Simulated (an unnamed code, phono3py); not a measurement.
# CaF2 (Fluorite, Fm-3m): solver, mesh and scattering choices in phono3py, part 3 of 5

Aim: with force constants in hand, see how mesh, solver, isotopes and boundaries change the conductivity of CaF2 (Fluorite).

Experimental results on record:
- thermal conductivity 9.76 W/m/K near room temperature (given in “Predicting the lattice thermal conductivity of solids by solving the Boltzmann transport equation: AFLOW - AAPL an automated, accurate and efficient framework”, 2017, arXiv:1611.05481)

The unnamed code and phono3py 4.10.0; DFT r2SCAN, scalar-relativistic, plane waves, PAW; PAW set soft_1 (the session's first sound run).

So far, κ at 300 K (W/m/K): step 3 (relaxation-time solution) 11.6; step 8 (q-mesh of the transport sums 11×11×11) 10.9; step 9 (q-mesh of the transport sums 13×13×13) 11.2; step 10 (q-mesh of the transport sums 23×23×23) 11.7; step 12 (boundary mean free path 1 micrometre) 11.1.

### Step 13. Boundary scattering, third order supercell 3×3×3, supercell 6×6×6 (run 2)

Level of this step: DFT r2SCAN, scalar-relativistic, plane waves, PAW; PAW set soft_1; phono3py on the unnamed code's force constants (phono3py).

A boundary term v/L is added to each rate, a simple model of grains or a thin sample.

Contents of phono3py.yaml:

```yaml
phono3py:
  version: "4.10.0"
  frequency_unit_conversion_factor: 15.633302
  symmetry_tolerance: 1.00000e-05

physical_unit:
  atomic_mass: "AMU"
  length: "angstrom"

space_group:
  type: "Fm-3m"
  number: 225
  Hall_symbol: "-F 4 2 3"

primitive_matrix:
- [  1.000000000000000,  0.000000000000000,  0.000000000000000 ]
- [  0.000000000000000,  1.000000000000000,  0.000000000000000 ]
- [  0.000000000000000,  0.000000000000000,  1.000000000000000 ]

supercell_matrix:
- [   3,   0,   0 ]
- [   0,   3,   0 ]
- [   0,   0,   3 ]

# [primitive_cell block left out]
unit_cell:
  lattice:
  - [     0.000000000000000,     2.720237807300000,     2.720237807300000 ] # a
  - [     2.720237807300000,     0.000000000000000,     2.720237807300000 ] # b
  - [     2.720237807300000,     2.720237807300000,     0.000000000000000 ] # c
  points:
  - symbol: Ca # 1
    coordinates: [  0.000000000000000,  0.000000000000000,  0.000000000000000 ]
    mass: 40.078000
    reduced_to: 1
  - symbol: F # 2
    coordinates: [  0.250000000000000,  0.250000000000000,  0.250000000000000 ]
    mass: 18.998403
    reduced_to: 2
  - symbol: F # 3
    coordinates: [  0.750000000000000,  0.750000000000000,  0.750000000000000 ]
    mass: 18.998403
    reduced_to: 3

# [supercell block left out]
phonon_supercell_matrix:
- [   6,   0,   0 ]
- [   0,   6,   0 ]
- [   0,   0,   6 ]

# [phonon_primitive_cell block left out]
# [phonon_supercell block left out]
nac:
  born_effective_charge:
  - # 1 (Ca)
    - [  2.344239442536010,  0.000000000000000,  0.000000000000000 ]
    - [  0.000000000000000,  2.344239442536010,  0.000000000000000 ]
    - [  0.000000000000000,  0.000000000000000,  2.344239442536010 ]
  - # 2 (F)
    - [ -1.172119721268005,  0.000000000000000,  0.000000000000000 ]
    - [  0.000000000000000, -1.172119721268005,  0.000000000000000 ]
    - [  0.000000000000000,  0.000000000000000, -1.172119721268005 ]
  - # 3 (F)
    - [ -1.172119721268005,  0.000000000000000,  0.000000000000000 ]
    - [  0.000000000000000, -1.172119721268005,  0.000000000000000 ]
    - [  0.000000000000000,  0.000000000000000, -1.172119721268005 ]
  dielectric_constant:
    - [  2.190861167257625,  0.000000000000000,  0.000000000000000 ]
    - [  0.000000000000000,  2.190861167257625,  0.000000000000000 ]
    - [  0.000000000000000,  0.000000000000000,  2.190861167257626 ]
  unit_conversion_factor: 14.399645
```

The run is started by

```bash
$ phono3py phono3py.yaml --mesh 19 19 19 --br --isotope --boundary-mfp 10 --ts 100 150 200 300 400 500 600 800
```

The log of the run:

```text
[banner, memory and clock lines left out]
Rust backend (phonors) using rayon (8 threads).
Running in phono3py.load mode.
Spglib version 2.8.0
----------------------------- General settings -----------------------------
Run mode: conductivity-RTA
HDF5 data compression filter: gzip
Crystal structure was read from "phono3py.yaml".
Supercell (dim): [3 3 3]
Phonon supercell (dim-fc2): [6 6 6]
Primitive matrix:
  [1. 0. 0.]
  [0. 1. 0.]
  [0. 0. 1.]
Spacegroup: Fm-3m (225)
Use -v option to watch primitive cell, unit cell, and supercell structures.
[...]
----------- Thermal conductivity (W/m-k) with tetrahedron method -----------
#  T(K)        xx         yy         zz         yz         xz         xy
  100.0      42.007     42.007     42.007     -0.000     -0.000      0.000
  150.0      24.376     24.376     24.376     -0.000     -0.000      0.000
  200.0      17.604     17.604     17.604     -0.000     -0.000      0.000
[...]
600.0       5.724      5.724      5.724     -0.000     -0.000      0.000
  800.0       4.293      4.293      4.293     -0.000     -0.000      0.000

Thermal conductivity related properties were written into
"kappa-m191919.hdf5".
Summary of calculation was written in "phono3py.yaml".
```

Run time: 2.1 min. Hardware: 8 threads of Arm Neoverse V2, shared host; peak memory 0.16 GiB.

Numbers from this step:

- κ at 300 K: 11.51 W/m/K
- κ xx, yy, zz at 300 K: 11.51, 11.51, 11.51 W/m/K

κ at 300 K goes from 11.6 in the base run to 11.5 W/(m K).

### Step 14. Direct solution of the linearised equation, third order supercell 3×3×3, supercell 6×6×6

Solving the linearised equation directly keeps the heat that normal processes pass on between modes; it is dearer, so the mesh may be smaller.

phono3py.yaml is that of step 13.

The run is started by

```bash
$ phono3py phono3py.yaml --mesh 15 15 15 --lbte --isotope --ts 100 300 600
```

The log of the run:

```text
[banner, memory and clock lines left out]
Rust backend (phonors) using rayon (8 threads).
Running in phono3py.load mode.
Spglib version 2.8.0
----------------------------- General settings -----------------------------
Run mode: conductivity-LBTE
HDF5 data compression filter: gzip
Crystal structure was read from "phono3py.yaml".
Supercell (dim): [3 3 3]
Phonon supercell (dim-fc2): [6 6 6]
Primitive matrix:
  [1. 0. 0.]
  [0. 1. 0.]
  [0. 0. 1.]
Spacegroup: Fm-3m (225)
Use -v option to watch primitive cell, unit cell, and supercell structures.
NAC parameters were read from "phono3py.yaml".
fc3 was read from "fc3.hdf5".
fc2 was read from "fc2.hdf5".
----------------------------- Force constants ------------------------------
Max drift of fc3: -0.00000600 (xyz) -0.00000600 (xyz) -0.00000600 (xyz)
Max drift of fc2: -0.00002600 (zz) -0.00002600 (zz)
--------------------------- Calculation settings ---------------------------
Non-analytical term correction (NAC): True
NAC unit conversion factor:  14.39964
BZ integration: Tetrahedron-method
Temperatures: 100.0  300.0  600.0
Cutoff frequency: 0.01
Mesh sampling: [ 15 15 15 ]
Generating grid system ... [ 15 15 15 ]
fc3-r2q-transformation over three atoms: True
--------------------------- Phonon calculations ----------------------------
  PRB 50, 13035(R) (1994), PRB 55, 10355 (1997)
  G-cutoff distance: 1.21, Number of G-points: 307, Lambda: 0.19
Running harmonic phonon calculations...
------------------- Lattice thermal conductivity (LBTE) -------------------
Running heat capacity calculations...
Running velocity calculations...
Running isotope scattering calculations with tetrahedron method...
======================= Grid point 0 (1/120) =======================
q-point: ( 0.00  0.00  0.00)
Boundary mean free path (millimeter): 1000.000
Mass variance parameters: 2.98e-04 0.00e+00 0.00e+00
Number of triplets: 120
Frequency     group velocity (x, y, z)     |gv|
  -0.010   (   0.000    0.000    0.000)    0.000
  -0.010   (   0.000    0.000    0.000)    0.000
  -0.010   (   0.000    0.000    0.000)    0.000
   7.873   (   0.000    0.000    0.000)    0.000
   7.873   (   0.000    0.000    0.000)    0.000
   7.873   (   0.000    0.000    0.000)    0.000
   9.834   (   0.000    0.000    0.000)    0.000
   9.834   (   0.000    0.000    0.000)    0.000
   9.834   (   0.000    0.000    0.000)    0.000
======================= Grid point 1 (2/120) =======================
q-point: ( 0.07  0.00  0.00)
Boundary mean free path (millimeter): 1000.000
Mass variance parameters: 2.98e-04 0.00e+00 0.00e+00
Number of triplets: 344
Frequency     group velocity (x, y, z)     |gv|
   0.854   ( -22.971   22.971   22.971)   39.787
   0.854   ( -22.971   22.971   22.971)   39.787
   1.380   ( -37.353   37.353   37.353)   64.697
   7.879   (  -0.369    0.369    0.369)    0.638
   7.879   (  -0.369    0.369    0.369)    0.638
   9.805   (   1.618   -1.618   -1.618)    2.802
   9.805   (   1.618   -1.618   -1.618)    2.802
[...]
[117 grid points left out]
======================= Grid point 802 (120/120) =======================
q-point: (-0.27  0.47  0.20)
Boundary mean free path (millimeter): 1000.000
Mass variance parameters: 2.98e-04 0.00e+00 0.00e+00
Number of triplets: 904
Frequency     group velocity (x, y, z)     |gv|
[...]
5.174   ( -12.324   -7.442    0.000)   14.396
   5.960   (  11.149    0.950   -0.000)   11.190
   7.668   (  -7.985   29.317   -0.000)   30.385
   7.890   (   1.209   -3.209    0.000)    3.429
   8.240   (   2.150    9.710   -0.000)    9.945
   8.601   (  -2.501  -33.346    0.000)   33.439
  10.624   (   2.759    3.333   -0.000)    4.327
  11.375   (   0.758   -2.480    0.000)    2.593
=================== End of collection of collisions ===================
- Collision matrix shape (1, 3, 120, 9, 3, 120, 9, 3)
- Averaging collision matrix elements by phonon degeneracy [0.102s]
- Making collision matrix symmetric (Rust) [0.016s]
Diagonalize by scipy.linalg.lapack.dsyev sum=7.8e+01 d=-1.4e-14 [78.758s]
Pinv by ignoring 1014/3240 dims under abs(eig)<1.0e-08 (np.dot) [0.012s]
----------- Thermal conductivity (W/m-k) with tetrahedron method -----------
#  T(K)        xx         yy         zz         yz         xz         xy
  100.0      43.978     43.978     43.978     -0.000      0.000      0.000
  (RTA)      42.450     42.450     42.450     -0.000     -0.000      0.000
Diagonalize by scipy.linalg.lapack.dsyev sum=2.0e+02 d=5.7e-14 [79.377s]
Pinv by ignoring 1014/3240 dims under abs(eig)<1.0e-08 (np.dot) [0.012s]
#  T(K)        xx         yy         zz         yz         xz         xy
  300.0      11.683     11.683     11.683     -0.000     -0.000      0.000
  (RTA)      11.323     11.323     11.323     -0.000     -0.000      0.000
Diagonalize by scipy.linalg.lapack.dsyev sum=4.1e+02 d=-5.7e-14 [78.002s]
Pinv by ignoring 1014/3240 dims under abs(eig)<1.0e-08 (np.dot) [0.010s]
#  T(K)        xx         yy         zz         yz         xz         xy
  600.0       5.785      5.785      5.785     -0.000      0.000      0.000
  (RTA)       5.620      5.620      5.620     -0.000     -0.000      0.000
Thermal conductivity related properties were written into
"kappa-m151515.hdf5".
Eigenvalues of collision matrix were written into "coleigs-m151515.hdf5"
Summary of calculation was written in "phono3py.yaml".
```

The job ended after 4.6 min (8 threads; peak memory 0.46 GiB).

Numbers from this step:

```
κ at 300 K            : 11.68 W/m/K
κ xx, yy, zz at 300 K : 11.68, 11.68, 11.68 W/m/K
```

W/m/K. Kappa, by row:

| T (K) | xx | yy | zz | yz | xz | xy | RTA mean |
| --- | --- | --- | --- | --- | --- | --- | --- |
| 100 | 43.98 | 43.98 | 43.98 | 0 | 0 | 0 | 42.45 |
| 300 | 11.68 | 11.68 | 11.68 | 0 | 0 | 0 | 11.32 |
| 600 | 5.785 | 5.785 | 5.785 | 0 | 0 | 0 | 5.62 |

On this mesh the direct solution gives 11.7 W/(m K) at 300 K; the base run used another mesh, so the two can't be set side by side.

### Step 15. Adding coherences, third order supercell 3×3×3, supercell 6×6×6

Close branches can carry heat by tunnelling between them, which the particle picture leaves out.

phono3py.yaml is that of step 14.

The run is started by

```bash
$ phono3py phono3py.yaml --mesh 19 19 19 --br --isotope --tt smm19 --ts 100 150 200 300 400 500 600 800
```

The log of the run:

```text
[banner, memory and clock lines left out]
Rust backend (phonors) using rayon (8 threads).
Running in phono3py.load mode.
Spglib version 2.8.0
----------------------------- General settings -----------------------------
Run mode: conductivity-RTA
HDF5 data compression filter: gzip
Crystal structure was read from "phono3py.yaml".
Supercell (dim): [3 3 3]
Phonon supercell (dim-fc2): [6 6 6]
Primitive matrix:
  [1. 0. 0.]
  [0. 1. 0.]
  [0. 0. 1.]
Spacegroup: Fm-3m (225)
Use -v option to watch primitive cell, unit cell, and supercell structures.
NAC parameters were read from "phono3py.yaml".
fc3 was read from "fc3.hdf5".
fc2 was read from "fc2.hdf5".
----------------------------- Force constants ------------------------------
Max drift of fc3: -0.00000600 (xyz) -0.00000600 (xyz) -0.00000600 (xyz)
Max drift of fc2: -0.00002600 (zz) -0.00002600 (zz)
--------------------------- Calculation settings ---------------------------
Non-analytical term correction (NAC): True
NAC unit conversion factor:  14.39964
BZ integration: Tetrahedron-method
Temperature:  100.0  150.0  200.0  300.0  400.0 ... 800.0
Cutoff frequency: 0.01
Mesh sampling: [ 19 19 19 ]
Generating grid system ... [ 19 19 19 ]
fc3-r2q-transformation over three atoms: True
Optional transport type: SMM19
--------------------------- Phonon calculations ----------------------------
  PRB 50, 13035(R) (1994), PRB 55, 10355 (1997)
  G-cutoff distance: 1.21, Number of G-points: 307, Lambda: 0.19
Running harmonic phonon calculations...
-------------------- Lattice thermal conductivity (RTA) --------------------
Running heat capacity calculations...
Running velocity calculations...
Running isotope scattering calculations with tetrahedron method...
======================= Grid point 0 (1/220) =======================
q-point: ( 0.00  0.00  0.00)
Boundary mean free path (millimeter): 1000.000
Mass variance parameters: 2.98e-04 0.00e+00 0.00e+00
Number of triplets: 220
Frequency     group velocity (x, y, z)     |gv|
  -0.010   (   0.000    0.000    0.000)    0.000
  -0.010   (   0.000    0.000    0.000)    0.000
  -0.010   (   0.000    0.000    0.000)    0.000
   7.873   (   0.000    0.000    0.000)    0.000
   7.873   (   0.000    0.000    0.000)    0.000
   7.873   (   0.000    0.000    0.000)    0.000
   9.834   (   0.000    0.000    0.000)    0.000
   9.834   (   0.000    0.000    0.000)    0.000
   9.834   (   0.000    0.000    0.000)    0.000
======================= Grid point 1 (2/220) =======================
q-point: ( 0.05  0.00  0.00)
Boundary mean free path (millimeter): 1000.000
Mass variance parameters: 2.98e-04 0.00e+00 0.00e+00
Number of triplets: 670
Frequency     group velocity (x, y, z)     |gv|
   0.675   ( -23.115   23.115   23.115)   40.037
   0.675   ( -23.115   23.115   23.115)   40.037
   1.090   ( -37.459   37.459   37.459)   64.881
   7.877   (  -0.266    0.266    0.266)    0.461
   7.877   (  -0.266    0.266    0.266)    0.461
   9.816   (   1.259   -1.259   -1.259)    2.181
   9.816   (   1.259   -1.259   -1.259)    2.181
[...]
[217 grid points left out]
======================= Grid point 1647 (220/220) =======================
q-point: (-0.26  0.47  0.21)
Boundary mean free path (millimeter): 1000.000
Mass variance parameters: 2.98e-04 0.00e+00 0.00e+00
Number of triplets: 1810
Frequency     group velocity (x, y, z)     |gv|
[...]
5.137   (  -8.952   -6.265    0.000)   10.927
   5.987   (   9.090    0.703   -0.000)    9.117
   7.687   (  -6.575   29.410   -0.000)   30.136
   7.883   (   1.026  -11.091    0.000)   11.138
   8.262   (   1.518   16.963   -0.000)   17.031
   8.552   (  -1.793  -33.168    0.000)   33.217
  10.634   (   2.132    2.598   -0.000)    3.361
  11.374   (   0.540   -2.044    0.000)    2.114
=================== End of collection of collisions ===================
----------- Thermal conductivity (W/m-k) with tetrahedron method -----------
#          T(K)        xx         yy         zz         yz         xz         xy
K_intra   100.0      43.828     43.828     43.828     -0.000      0.000      0.000
K_intra   150.0      24.730     24.730     24.730     -0.000      0.000      0.000
K_intra   200.0      17.747     17.747     17.747     -0.000     -0.000      0.000
K_intra   300.0      11.563     11.563     11.563     -0.000     -0.000      0.000
K_intra   400.0       8.625      8.625      8.625     -0.000     -0.000      0.000
K_intra   500.0       6.887      6.887      6.887     -0.000     -0.000      0.000
K_intra   600.0       5.735      5.735      5.735     -0.000     -0.000      0.000
K_intra   800.0       4.299      4.299      4.299     -0.000     -0.000      0.000

K_inter   100.0       0.425      0.425      0.425     -0.000     -0.000      0.000
K_inter   150.0       0.457      0.457      0.457     -0.000     -0.000      0.000
K_inter   200.0       0.500      0.500      0.500     -0.000     -0.000      0.000
K_inter   300.0       0.541      0.541      0.541     -0.000     -0.000      0.000
K_inter   400.0       0.561      0.561      0.561     -0.000      0.000      0.000
K_inter   500.0       0.574      0.574      0.574     -0.000      0.000      0.000
K_inter   600.0       0.584      0.584      0.584     -0.000      0.000      0.000
K_inter   800.0       0.601      0.601      0.601     -0.000      0.000      0.000

K_TOT     100.0      44.253     44.253     44.253     -0.000      0.000      0.000
K_TOT     150.0      25.188     25.188     25.188     -0.000     -0.000      0.000
K_TOT     200.0      18.247     18.247     18.247     -0.000     -0.000      0.000
K_TOT     300.0      12.104     12.104     12.104     -0.000     -0.000      0.000
K_TOT     400.0       9.185      9.185      9.185     -0.000     -0.000      0.000
K_TOT     500.0       7.461      7.461      7.461     -0.000     -0.000      0.000
K_TOT     600.0       6.319      6.319      6.319     -0.000     -0.000      0.000
K_TOT     800.0       4.900      4.900      4.900     -0.000     -0.000      0.000

Thermal conductivity related properties were written into
"kappa-m191919.hdf5".
Summary of calculation was written in "phono3py.yaml".
```

Wall time 2 min (8 threads); peak memory 0.17 GiB; 11 min of CPU time.

This step gave:

| Property | Result |
| --- | --- |
| κ at 300 K | 12.1 W/m/K |
| κ xx, yy, zz at 300 K | 12.1, 12.1, 12.1 W/m/K |

W/m/K. Kappa, by row:

```
T (K)     xx     yy     zz  yz  xz  xy  intra mean  inter mean
  100  44.25  44.25  44.25   0   0   0       43.83      0.4245
  150  25.19  25.19  25.19   0   0   0       24.73      0.4575
  200  18.25  18.25  18.25   0   0   0       17.75      0.4999
  300   12.1   12.1   12.1   0   0   0       11.56      0.5409
  400  9.185  9.185  9.185   0   0   0       8.625      0.5605
  500  7.461  7.461  7.461   0   0   0       6.887      0.5737
  600  6.319  6.319  6.319   0   0   0       5.735      0.5843
  800    4.9    4.9    4.9   0   0   0       4.299      0.6008
```

κ at 300 K goes from 11.6 in the base run to 12.1 W/(m K).

(Part 3 of 5 ends here.)

[Logs are printed without paths, hosts, clocks, repeated set-up lines and the standing remarks that a program may print on its own settings, such as how far it seeks lower states.]

[Hosts, paths, dates, database ids (printed as entryN), source tags and the programs' standing remarks are cut or masked in the printed files.]

[A step with changed settings may run another functional than the one named; its input shows which.]
